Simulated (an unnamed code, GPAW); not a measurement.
**Accuracy in the optics of BaPb2N2 (model structure)**

How far do the settings move the optical read-outs of BaPb2N2 (model structure)? The cell was made here by substitution or stacking, whether or not such a phase is known. The cell is first relaxed with the unnamed code.

Method: DFT, revPBE, plane-wave PAW (GPAW data sets), scalar-relativistic, RPA, optical limit, in GPAW 26.7.0.

Most raw output is cut from this account.

**1. The starting structure**

The cell holds 5 atoms: 2 Pb, 1 Ba and 2 N. Its edges and angles: a = 3.685 Å, b = 3.685 Å, c = 35.747 Å, α = 90.0°, β = 90.0°, γ = 120.0°. All Sr replaced by Ba in a single layer of SrPb2N2. Vacuum lies along c. The height across the vacuum is the one that the program set for its solve, not the one typed.

**2. Relaxation**

Spectra hang on bond lengths, so the cell is first brought to its minimum.

This step: DFT, revPBE, plane-wave PAW, default files, scalar-relativistic, relaxation (unnamed code).

Input file input.yaml:

```yaml
crystal:
  lattice:
    - [3.68494576, 0.0, 0.0]
    - [-1.84247289, 3.19125664, 0.0]
    - [0.0, 0.0, 21.80736046]
  atoms:
    - { symbol: Pb, position: [0.0, 0.0, 0.36303825] }
    - { symbol: Pb, position: [0.33333333, 0.66666667, 0.63696175] }
    - { symbol: Ba, position: [0.66666667, 0.33333333, 0.5] }
    - { symbol: "N", position: [0.0, 0.0, 0.57709812] }
    - { symbol: "N", position: [0.33333333, 0.66666667, 0.42290188] }
  periodic: [true, true, false]
kpoints:
  mp_grid: { grid: [7, 7, 1] }
scf:
  occupations: { method: fermi_dirac, width: 0.05 }
hamiltonian:
  xc: revpbe
output:
  forces: true
  stress: true
relax:
  f_tol: 0.02
  max_steps: 50
  cell: {}
```

Run with:

```console
dft run input.yaml --threads 1 --pin off --max-ram 4096MiB --backend cpu --events-out ev --progress --plain --runs-dir out
```

Elapsed: 41 s, on 1 thread of Arm Neoverse V2, shared host; peak memory 0.57 GiB.

With the open boundary the program solves in a cell lengthened to 35.7 Å along the normal; volumes below are of that cell.

The steps of the relaxation:

```
step  energy less that of the first step (eV)  largest force component (eV/Å)  volume (Å³)
   1                                   0.0000                          0.6989       420.37
   2                                  -0.0637                          0.5369       429.86
   3                                  -0.0902                          0.2289       426.43
   4                                  -0.0938                          0.0848       432.07
   5                                  -0.0984                          0.0053       429.55
  6*                                  -0.1010                          0.0057       429.55
```

Relaxation steps marked * repeat the geometry before them on a plane-wave basis chosen anew for their cell, so energy and pressure can jump there.

Forces are held to the 12 operations that the run works with; a distortion that breaks them can't arise in this run.

```
cell as run  before  after  change
      a (Å)   3.685  3.725  +1.1 %
      b (Å)   3.685  3.725  +1.1 %
```

The atoms that moved most (Å, along periodic axes as changes of fractional coordinates times the final cell, across vacuum about the mean position):

```
atom     dx     dy      dz  length
  N5  0.000  0.000  -0.118   0.118
  N4  0.000  0.000   0.118   0.118
 Pb2  0.000  0.000   0.075   0.075
 Pb1  0.000  0.000  -0.075   0.075
```

The relaxed structure:

```xyz
5
Lattice="3.7250 0.0000 0.0000 -1.8625 3.2259 0.0000 0.0000 0.0000 35.7471" Properties=species:S:1:pos:R:3
Pb    0.0000    0.0000    7.8424
Pb    0.0000    2.1506   13.9650
Ba    1.8625    1.0753   10.9037
N     0.0000    0.0000   12.7033
N     0.0000    2.1506    9.1041
```

The relaxation ends with a largest force component of 0.0057 eV/Å.

**3. Ground state**

First the ground state: is it a metal or has it a gap?

This step: DFT, revPBE, plane-wave PAW (GPAW data sets), scalar-relativistic, ground state (GPAW 26.7.0).

The cell differs from the one that the last finished run ended in (c 35.747 → 21.807 Å).

Input file gs.py:

```python
from ase import Atoms
from ase.dft.bandgap import bandgap
from gpaw import GPAW, PW, FermiDirac

atoms = Atoms(['Pb', 'Pb', 'Ba', 'N', 'N'],
              cell=[[3.72495890, 0.00000001, 0.00000000],
                    [-1.86247946, 3.22590904, 0.00000000],
                    [0.00000000, 0.00000000, 21.80736046]],
              scaled_positions=[[1.00000000, 1.00000000, 0.35962103],
                                [0.33333333, 0.66666667, 0.64037897],
                                [0.66666667, 0.33333333, 0.50000000],
                                [1.00000000, 1.00000000, 0.58252201],
                                [0.33333333, 0.66666667, 0.41747799]],
              pbc=[True, True, False])
atoms.calc = GPAW(mode=PW(450), xc='revPBE', kpts={'size': (7, 7, 1), 'gamma': True},
                  occupations=FermiDirac(0.05), maxiter=150, txt='gs.txt')
print('energy (eV)', atoms.get_potential_energy())
print('Fermi level (eV)', atoms.calc.get_fermi_level())
print('valence electrons', atoms.calc.get_number_of_electrons())
print('gap (eV)', bandgap(atoms.calc, output=None)[0])
print('direct gap (eV)', bandgap(atoms.calc, direct=True, output=None)[0])
atoms.calc.write('gs.gpw')
```

Run with:

```console
OMP_NUM_THREADS=1 python gs.py
```

Read-outs, printed or worked out from the files:

```
energy                 : -22.66 eV
Fermi energy           : 1.208 eV
gap on the k-mesh      : 1.077 eV
direct gap on the mesh : 1.077 eV
electrons              : 48
```

There is a gap, 1.08 eV on this mesh (points off the mesh can give less), so no carriers' term is needed.

**4. Bands for the response**

At the fixed density, many empty bands are solved on the mesh of the response, since the spectrum sums over them.

This step: DFT, revPBE, plane-wave PAW (GPAW data sets), scalar-relativistic, bands at fixed density (GPAW 26.7.0).

Input file nscf.py:

```python
from ase.dft.bandgap import bandgap
from gpaw import GPAW, FermiDirac

calc = GPAW('gs.gpw').fixed_density(kpts={'size': (14, 14, 1), 'gamma': True}, nbands=59, convergence={'bands': 53},
                                    occupations=FermiDirac(0.001), txt='nscf.txt')
print('gap (eV)', bandgap(calc, output=None)[0])
print('direct gap (eV)', bandgap(calc, direct=True, output=None)[0])
calc.write('full.gpw', mode='all')
```

Run with:

```console
OMP_NUM_THREADS=1 python nscf.py
```

This step gave:

| Quantity | Value |
| --- | --- |
| gap on the k-mesh | 1.076 eV |

**5. Dielectric function, RPA**

Transitions between filled and empty bands, summed over the zone, give the optical response, so mesh, band count and broadening shape it.

The induced potential is part of this response.

This step: DFT, revPBE, plane-wave PAW (GPAW data sets), scalar-relativistic, RPA, optical limit (GPAW 26.7.0).

Input file df.py:

```python
from gpaw.response.df import DielectricFunction

df = DielectricFunction('full.gpw', frequencies={'type': 'nonlinear', 'domega0': 0.03, 'omega2': 8},
                        ecut=50,
                        eta=0.2,
                        nbands=53,
                        truncation='2D',
                        txt='df.txt')
for direction in ['x', 'z']:
    df.get_polarizability(xc='RPA', direction=direction, filename=f'df_{direction}.csv')
```

Run with:

```console
OMP_NUM_THREADS=1 python df.py
```

Numbers from this step:

- static polarisability along x: 7.191 Å

Sum at mesh points, not converged in k; values under the direct gap are tails of Lorentzian lines. The absorbance of the free sheet, E ∥ x by photon energy; read off at these points:

photon energy (eV), absorbance of the free sheet, E ∥ x (%) and a bar:
```
    0.000        0.0 
    0.250        0.0 
    0.500        0.0 
    0.750        0.1 
    1.000        0.3 
    1.250        0.6 #
    1.500        1.4 ##
    1.750        2.8 ####
    2.000        4.4 #######
    2.250        5.1 ########
    2.500        9.7 ###############
    2.750       14.2 ######################
    3.000       17.7 ############################
    3.179       19.0 ##############################
    3.250       18.8 ##############################
    3.500       17.7 ############################
    3.750       16.9 ###########################
    4.000       18.6 #############################
    4.250       17.9 ############################
    4.500       17.6 ############################
    4.750       16.0 #########################
    5.000       14.5 #######################
    5.250       14.4 #######################
    5.500       14.6 #######################
    5.750       16.1 #########################
    5.969       17.9 ############################
    6.000       17.8 ############################
    6.250       15.2 ########################
    6.500       12.6 ####################
    6.750       10.8 #################
    7.000        9.8 ###############
    7.250        8.9 ##############
    7.500        8.8 ##############
    7.750        8.1 #############
    8.000        7.2 ###########
    8.250        6.8 ###########
    8.500        7.6 ############
    8.750        7.8 ############
    9.000        7.6 ############
    9.250        7.4 ############
    9.500        7.4 ############
    9.750        7.1 ###########
   10.000        6.4 ##########
```

The most distinct maxima of the absorbance of the free sheet, E ∥ x lie at 3.18 and 5.97 eV, the highest at 3.18 eV. 

**6. Fewer bands**

The geometry of step 5 again, with the band count changed.

How many empty bands does the window need?

Edit df.py of step 5 so:

```diff
@@ -5,6 +5,6 @@
                         eta=0.2,
-                        nbands=53,
+                        nbands=33,
                         truncation='2D',
                         txt='df.txt')
-for direction in ['x', 'z']:
+for direction in ['x']:
     df.get_polarizability(xc='RPA', direction=direction, filename=f'df_{direction}.csv')
```

Run with:

```console
OMP_NUM_THREADS=1 python df.py
```

This step gave:

| Item | Value |
| --- | --- |
| static polarisability along x | 6.780 Å |

The runs together. Table of absorbance of the free sheet by photon energy; read off at these points:

```
photon energy (eV)  base run (%)  fewer bands (%)
             0.000             0                0
             0.250        0.0113           0.0112
             0.500        0.0480           0.0476
             0.750         0.121            0.120
             1.000         0.260            0.258
             1.250         0.564            0.561
             1.500          1.39             1.38
             1.750          2.76             2.75
             2.000          4.43             4.41
             2.250          5.09             5.06
             2.500          9.69             9.64
             2.750          14.2             14.1
             3.000          17.7             17.6
             3.179          19.0             18.9
             3.250          18.8             18.7
             3.500          17.7             17.8
             3.750          16.9             17.0
             4.000          18.6             18.7
             4.250          17.9             18.1
             4.500          17.6             17.8
             4.750          16.0             16.3
             5.000          14.5             14.8
             5.250          14.4             14.7
             5.500          14.6                -
             5.750          16.1                -
             5.969          17.9                -
             6.000          17.8                -
             6.250          15.2                -
             6.500          12.6                -
             6.750          10.8                -
             7.000          9.80                -
             7.250          8.88                -
             7.500          8.78                -
             7.750          8.06                -
             8.000          7.25                -
             8.250          6.79                -
             8.500          7.60                -
             8.750          7.80                -
             9.000          7.57                -
             9.250          7.43                -
             9.500          7.36                -
             9.750          7.12                -
            10.000          6.43                -
```

The static polarisability goes from 7.19 to 6.78 Å.

**7. Local-field cutoff, 130 eV**

The size of the dielectric matrix is changed.

Input file df.py:

```python
from gpaw.response.df import DielectricFunction

df = DielectricFunction('full.gpw', frequencies={'type': 'nonlinear', 'domega0': 0.03, 'omega2': 8},
                        ecut=130,
                        eta=0.2,
                        nbands=53,
                        truncation='2D',
                        txt='df.txt')
for direction in ['z']:
    df.get_polarizability(xc='RPA', direction=direction, filename=f'df_{direction}.csv')
```

Run with:

```console
OMP_NUM_THREADS=1 python df.py
```

The runs together. Im polarisability per area against photon energy; read off at these points:

```
photon energy (eV)  base run (Å)  local-field cutoff, 130 eV (Å)
             0.000             0                               0
             0.250       0.00123                         0.00121
             0.500       0.00273                         0.00268
             0.750       0.00520                         0.00509
             1.000        0.0111                          0.0108
             1.250        0.0199                          0.0193
             1.500        0.0238                          0.0232
             1.750        0.0230                          0.0222
             2.000        0.0284                          0.0275
             2.250        0.0332                          0.0321
             2.500        0.0496                          0.0482
             2.750        0.0511                          0.0503
             3.000        0.0547                          0.0542
             3.250        0.0589                          0.0585
             3.500        0.0740                          0.0736
             3.750        0.0976                          0.0978
             4.000         0.109                           0.110
             4.250         0.113                           0.112
             4.500         0.126                           0.125
             4.750         0.152                           0.153
             5.000         0.169                           0.169
             5.250         0.200                           0.200
             5.500         0.183                           0.183
             5.750         0.181                           0.181
             6.000         0.194                           0.194
             6.250         0.181                           0.182
             6.500         0.202                           0.203
             6.710         0.234                           0.236
             6.750         0.234                           0.236
             7.000         0.204                           0.207
             7.250         0.186                           0.188
             7.500         0.195                           0.199
             7.750         0.180                           0.183
             8.000         0.161                           0.161
             8.250         0.173                           0.170
             8.500         0.193                           0.188
             8.750         0.210                           0.205
             9.000         0.246                           0.243
             9.250         0.280                           0.278
             9.500         0.304                           0.301
             9.750         0.321                           0.317
            10.000         0.360                           0.355
```

The Im polarisability per area (base run) has a distinct peak at 6.71 eV. 

**8. Broadening, 0.5 eV**

Only the lines' width or shape changes, not the transitions.

Input file df.py:

```python
from gpaw.response.df import DielectricFunction

df = DielectricFunction('full.gpw', frequencies={'type': 'nonlinear', 'domega0': 0.03, 'omega2': 8},
                        ecut=50,
                        eta=0.5,
                        nbands=53,
                        truncation='2D',
                        txt='df.txt')
for direction in ['x']:
    df.get_polarizability(xc='RPA', direction=direction, filename=f'df_{direction}.csv')
```

Run with:

```console
OMP_NUM_THREADS=1 python df.py
```

Read-outs, printed or worked out from the files:

```
static polarisability along x : 7.050 Å
```

The absorbance of the free sheet has structure finer than the step of the table below, so its rows give means over 0.5 eV, whole bins alone (the curve runs from 0 to 10.1 eV). Peaks (eV: height): base run 3.18: 19.0, 5.97: 17.9; broadening, 0.5 eV 4.11: 16.4.

The runs together. The absorbance of the free sheet by photon energy; means over each step:

```
photon energy (eV)  base run (%)  broadening, 0.5 eV (%)
               0.5        0.0539                   0.123
               1.0         0.287                   0.586
               1.5          1.50                    1.89
               2.0          4.13                    4.44
               2.5          9.64                    8.82
               3.0          17.3                    13.8
               3.5          17.6                    15.7
               4.0          18.1                    16.3
               4.5          17.3                    16.0
               5.0          14.8                    14.9
               5.5          14.8                    14.7
               6.0          17.0                    14.9
               6.5          12.7                    12.8
               7.0          9.78                    10.6
               7.5          8.63                    9.25
               8.0          7.30                    8.25
               8.5          7.46                    7.90
               9.0          7.58                    7.75
               9.5          7.34                    7.41
```

The static polarisability goes from 7.19 to 7.05 Å.

[end of part 1 of 2]

[Machine, clock and banner lines and Python warnings are left out of the logs.]

[Logs are printed without paths, hosts, clocks, repeated set-up lines and the standing remarks that a program may print on its own settings, such as how far it seeks lower states.]

[Hosts, paths, dates, database ids (printed as entryN), source tags and the programs' standing remarks are cut or masked in the printed files.]
